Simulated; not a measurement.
# BN (F-43m): H_i (antibonding, by N), q = 0, part 2 of 2

Aim: the structure, spin and electronic states of H_i (antibonding, by N) in BN (F-43m) with charge 0. The model is a cell of 128 host atoms with 1 H put in.

Plane-wave PAW DFT, r2SCAN; relaxation and single points of a defect supercell.

So far. Step 2 (Relaxing the atoms, r2SCAN): Among the bonds that opened: B61–N54 1.56 to 2.36 Å.

**3. Single point**

Level of this step: plane-wave PAW DFT, r2SCAN; single point of a neutral defect supercell on the structure relaxed with r2SCAN.

Defect states can disperse in a cell of this size, so the energy is taken again at a 2×2×2 shifted mesh, on the relaxed structure. This run also reports how far each state near the gap is spread, and the spin density at the nuclei.

The sampling is now a 2×2×2 shifted mesh.

q0_M1.point/input.yaml

```yaml
crystal:
  checkpoint: "../q0_M1.relax.run"
  host: checkpoint
basis:
  ecutwfc: 500
  xc_grid: 2
hamiltonian:
  xc: r2scan
kpoints:
  mp_grid: { grid: [2, 2, 2], shift: [0.5, 0.5, 0.5] }
magnetization:
  spin_polarized: true
  initial_magnetization: 1
  spin_locking: { lock_magnetization: hard }
scf:
  occupations: { method: fermi_dirac, width: 0.01 }
  max_iter: 80
output:
  forces: true
  eigenvalues: true
  charged_corrections:
    epsilon: 4.61
    static_epsilon: 6.79
    defect_position: [0.35373, 0.60373, 0.60373]
  eigenstates: { localisation: true }
  populations: true
  efg: {}
checkpoint:
  read: "../q0_M1.relax.run"
  write: "../q0_M1.point.run"
  compress: false
  write_wavefunctions: false
  write_every: 100000
```

The run is started by

```sh
$ dft run input.yaml --threads 10 --pin off --max-ram 37683MiB --backend cuda --events-out ev --progress --plain --runs-dir out
```

Numbers of over 12 decimals in the logs are rounded to 6 here.

Log:

```text
[...]
Warning: the atoms were moved onto the symmetric positions of the space group found under crystal.symmetry.tolerance 1.0e-5 (fractional; [...]
Warning: at least one further symmetry operation maps every atom of the structure, as the run holds it, onto an atom to within 3.71e-5 (fractional), and is not used: no operation is sought that the atoms, as the run holds them, miss by more than 2.00e-5, [...]
[...]
Warning: checkpoint.read: the run can stay near the saved state's solution: 41 site(s) moved relative to the saved geometry (max |Δs| = 7.061e-6 fractional); [...]
crystal.checkpoint: the structure is that of <dir>, a `relax` run, at its step 12: its result, under r2scan at a charge of 0 e; 129 atoms read, 0 with a starting moment; crystal.structure_sha256 for this input is
[...]
GPU FFT provider: cuFFT
GPU libraries: cuBLAS 13.8.2, cuFFT 12.4.0, cuSOLVER 12.3.4
Crystal: 129 atoms, lattice volume = 752.565 Å³
Basis set: ecut = 500 eV, 19195 PW (Γ), exchange–correlation on 150×150×150 points (8 copies of the dense FFT grid, shifted against one another)
Bands: 386, of which v1, the nominal top of the filled ones, is band 257 counted from 1 (256 counted from 0)
Symmetry: 2 space group operations
[...]
k-points: 3 of 8 (time reversal used)
[...]
Starting moments: Σ|m| = 1 μB on 129 of 129 sites; this step starts from the density that it was given
[...]
GPU buffer pool allocated for 421875 grid points (all kernels)
[...]
SCF iter   9: F=-34827.088614 eV  HF=-34827.088614 eV  |F-HF|=3.34e-8  |Δ(HF+E_count)|=   1.15e-7  Δρ=2.37e-6 (↑2.37e-6 ↓2.35e-6)  dr2=6.61e-8  dr2_τ=1.78e-9  dr2_m=3.71e-10  M=1.000 μB ∫|m|=1.178 μB  ethr=1.95e-11  ⟨swp⟩=14.7  Hψ=12602  notcnv=0
SCF 1 converged in 9 iterations: F = -34827.088614 eV  dr2 = 6.61e-8
[...]
this state was not tested for a lower state beside it, because the mixer in use, unlike msr1, does not test its closes by its own steps (another_mixer; see scf.mixing.algorithm and scf.lower_state_search)
SCF converged after 9 iterations
Magnetization: 1.0000 μB (257.0000 up, 256.0000 down)
Absolute magnetization: 1.1809 μB (∫|ρ↑−ρ↓|, with the PAW one-centre terms)
[...]
Per-site moments (μB) at R_I (Å): [(9.830438476828685e-5, 0.644439), (7.304094107781894e-5, 0.643492), (0.000864879, 0.643492), [... 126 left out ...]
Free energy (F): -34827.088614 eV
[...]
Internal energy: -34827.088614 eV  (E = F + TS)
E sigma→0 (E₀):  -34827.088614 eV
Fermi energy:    15.329324 (↑ 15.575819, ↓ 13.473766) eV
[...]
--- Forces (eV/Å), atoms counted from 1 ---
  atom   1  B      0.00666616    -0.00744713    -0.00599685
  atom   2  N      0.00071774    -0.00791855     0.00285943
  [... 51 atoms left out ...]
  atom  54  N     -0.18518958     0.18326466    -0.18518958
  atom  55  B     -0.03891249    -0.07040935     0.06947937
  atom  56  N      0.00914803     0.03722595    -0.01741603
  [... 4 atoms left out ...]
  atom  61  B     -0.11422118     0.11554033    -0.11422118
  atom  62  N      0.07890688     0.10851252     0.07890688
  atom  63  B     -0.03618408    -0.05024632     0.01679565
  [... 21 atoms left out ...]
  atom  85  B      0.06947937    -0.07040935    -0.03891249
  atom  86  N     -0.01741603     0.03722595     0.00914803
  [... 6 atoms left out ...]
  atom  93  B      0.01679565    -0.05024632    -0.03618408
  [... 35 atoms left out ...]
  atom 129  H      0.21219761    -0.21050764     0.21219761
  max |Σ_I F_I| component: 1.60e-3 eV/Å
--- PAW observables at the nuclei: V_zz in 10²¹ V/m², potentials from the cell's mean, atoms counted from 1 ---
  [... 106 lines on atoms farther from the defect left out ...]
  atom  54  N  V_zz =    +0.301301   η = 0.0071   by run symmetry: allowed
            electrostatic potential = -518.371733 V   contact ρ = 1408.879703 e/Å³   contact ρ_s (e/Å³): all electrons +1.125546, valence +1.299454
  atom  55  B  V_zz =    +0.202763   η = 0.9231   by run symmetry: allowed
[...]
atom  56  N  V_zz =    +0.334391   η = 0.5636   by run symmetry: allowed
[...]
atom  61  B  V_zz =    -1.441417   η = 0.0004   by run symmetry: allowed
[...]
atom  62  N  V_zz =    +1.745125   η = 0.7526   by run symmetry: allowed
[...]
atom  63  B  V_zz =    -0.087748   η = 0.8185   by run symmetry: allowed
[...]
atom  85  B  V_zz =    +0.202763   η = 0.9231   by run symmetry: allowed
[...]
atom  86  N  V_zz =    +0.334391   η = 0.5636   by run symmetry: allowed
[...]
atom  93  B  V_zz =    -0.087748   η = 0.8185   by run symmetry: allowed
[...]
atom 129  H  V_zz =    +3.749983   η = 0.0001   by run symmetry: allowed
[...]
--- Band table (eV; the first three rows and the last of 6) ---
[...]
[... further k-points left out ...]
--- Löwdin populations: 129 sites ---
  site symbol       q [e]    m [muB]
     0      B      2.6449     0.0003
     1      N      5.3242     0.0001
  [... 51 atoms left out ...]
    53      N      5.3543     0.1657
    54      B      2.6469    -0.0024
    55      N      5.3270     0.0008
  [... 4 atoms left out ...]
    60      B      2.8801     0.6042
    61      N      5.3095    -0.0065
    62      B      2.6429     0.0086
  [... 21 atoms left out ...]
    84      B      2.6469    -0.0024
    85      N      5.3270     0.0008
  [... 6 atoms left out ...]
    92      B      2.6429     0.0086
  [... 35 atoms left out ...]
   128      H      0.7353     0.0112
  spilling = 0.003897 (of n_electrons = 513.000000)
```

It took 11 s on 1 × NVIDIA H100 80GB HBM3 with 10 threads of AMD EPYC 7R13 (Zen 3), shared host; peak memory 2.3 GiB.

Reading the cycles: dr2 is the Hartree energy of the density residual (eV), the measure of convergence; HF is the Harris–Foulkes estimate of the energy, which meets the free energy F at convergence.

Under r2SCAN at a 2×2×2 shifted mesh the largest force component on this structure is 0.21 eV/Å, so it isn't at rest in these settings.

From eigenstates.tsv, first k-point; energies on the run's zero. The participation number counts the atoms that a state is spread over, of 129; bands count from 0.

| spin | band | energy (eV) | occupation | participation | largest share on | share |
| --- | --- | --- | --- | --- | --- | --- |
| down | 250 | 10.074 | 1.00 | 73.2 | N46 | 0.03 |
| down | 251 | 10.302 | 1.00 | 99.8 | N114 | 0.01 |
| down | 252 | 10.306 | 1.00 | 99.5 | N6 | 0.01 |
| down | 253 | 10.522 | 1.00 | 96.7 | N10 | 0.01 |
| down | 254 | 10.958 | 1.00 | 94.4 | N98 | 0.01 |
| down | 255 | 10.967 | 1.00 | 93.9 | N14 | 0.01 |
| down | 256 | 15.977 | 0.00 | 29.4 | B61 | 0.15 |
| down | 257 | 16.484 | 0.00 | 121.4 | B79 | 0.01 |
| down | 258 | 16.485 | 0.00 | 121.3 | B39 | 0.01 |
| down | 259 | 17.104 | 0.00 | 26.9 | B61 | 0.14 |
| down | 260 | 18.259 | 0.00 | 119.1 | B79 | 0.01 |
| up | 251 | 10.290 | 1.00 | 99.2 | N114 | 0.02 |
| up | 252 | 10.301 | 1.00 | 99.4 | N10 | 0.01 |
| up | 253 | 10.515 | 1.00 | 96.4 | N106 | 0.01 |
| up | 254 | 10.946 | 1.00 | 94.0 | N98 | 0.01 |
| up | 255 | 10.961 | 1.00 | 93.8 | N14 | 0.01 |
| up | 256 | 14.438 | 1.00 | 7.4 | B61 | 0.32 |
| up | 257 | 16.476 | 0.00 | 121.6 | B79 | 0.01 |
| up | 258 | 16.478 | 0.00 | 121.4 | B39 | 0.01 |
| up | 259 | 16.632 | 0.00 | 105.1 | N54 | 0.03 |
| up | 260 | 18.206 | 0.00 | 121.8 | B61 | 0.02 |
| up | 261 | 18.278 | 0.00 | 115.2 | B121 | 0.01 |

Under r2SCAN at the first k-point of a 2×2×2 shifted mesh, the highest filled state is spin up, spread over 7 of 129 atoms, and the lowest empty one, 1.54 eV above it, is spin down, spread over 29 of 129 atoms.

Löwdin populations of the atoms near the centre, and their excess over far atoms of the same element, which can also hold differences between inequivalent host sites (the log counts sites from 0):

| atom | distance from the centre (Å) | electrons | excess |
| --- | --- | --- | --- |
| H129 | 1.04 | 0.735 | - |
| N54 | 1.15 | 5.354 | 0.030 |
| B85 | 1.61 | 2.647 | 0.002 |
| B55 | 1.62 | 2.647 | 0.002 |
| N86 | 1.80 | 5.327 | 0.002 |
| N56 | 1.81 | 5.327 | 0.002 |
| N62 | 1.88 | 5.310 | -0.015 |
| B61 | 1.97 | 2.880 | 0.235 |

The largest moments in the atoms' spheres: B61 0.15, N54 0.06, H129 0.02, N38 0.01, N34 0.01, N102 0.01 μB.

Contact couplings A = (2/3) μ0 ge μB gN μN ρs / (2S h), for each element's most abundant magnetic isotope:

| atom | isotope | distance from the centre (Å) | contact spin density (e/Å³) | A (MHz) |
| --- | --- | --- | --- | --- |
| B61 | 11B | 1.97 | 0.403 | 85.7 |
| N54 | 14N | 1.15 | 1.13 | 53.9 |
| H129 | 1H | 1.04 | 0.0296 | 19.6 |
| B5 | 11B | 3.97 | 0.0582 | 12.4 |
| B35 | 11B | 3.97 | 0.0582 | 12.4 |
| B37 | 11B | 3.38 | 0.0576 | 12.2 |
| N38 | 14N | 4.32 | 0.199 | 9.5 |
| N34 | 14N | 5.20 | 0.198 | 9.5 |
| N102 | 14N | 5.20 | 0.198 | 9.5 |
| N6 | 14N | 4.07 | 0.126 | 6.0 |

From the caveats of place-levels on the r2SCAN run of this state at a 2×2×2 shifted mesh, each cut to its opening words:

- charge 0 (1 μB): flagged: stability check not made

**4. Results**

| Property | Result |
| --- | --- |
| charge | 0 |
| total moment | 1.00 μB, locked in the input |
| energy gained in the first finished relaxation of this state as set up | 8.21 eV, from the start as set up |
| largest displacement from the places given at the start | 1.04 Å |
| neighbours of H129 | N 1.03, B 1.33, B 2.00, B 2.00, B 2.00, N 2.06, N 2.06, N 2.06 Å |
| highest filled state at the first k-point | spin up, spread over 7 of 129 atoms |
| lowest empty state at the first k-point | 1.54 eV above it, spin down, spread over 29 of 129 atoms |

What this shows: At charge 0 the cell relaxes by 8.21 eV from its start (a figure that depends in part on that start) in its first finished relaxation; after the last one (r2SCAN) atoms stand up to 1.04 Å from the places given at the start; at the first k-point the highest filled state is spread over 7 of 129 atoms and the lowest empty one lies 1.54 eV above it. place-levels (r2SCAN) holds charge 0 at 1 μB, and puts (+1/0) at 3.29 eV and (0/−1) at 5.01 eV above the valence top, with a gap of 5.00 eV. The energy fell by 8.206 eV from the randomly displaced start; against the sites as typed, H129 ends farthest off, by 1.04 Å, once the mean shift is taken out. H129 ends 1.04 Å from where it was put, so the defect's name tells the start alone. What this leaves open: r2SCAN makes the gap too small and tends to spread out bound carriers; force components of up to 0.21 eV/Å remain in a run at the final settings.

[Logs are printed without paths, hosts, clocks, repeated set-up lines and the standing remarks that a program may print on its own settings, such as how far it seeks lower states.]

[Hosts, paths, dates, database ids (printed as entryN), source tags and the programs' standing remarks are cut or masked in the printed files.]

[A defect's name tells the site on which it was built; relaxed atoms can leave that site.]

[For some hosts the program warned that the k-mesh of the response run may be too coarse for force constants and the static dielectric constant; such warnings are not shown here.]
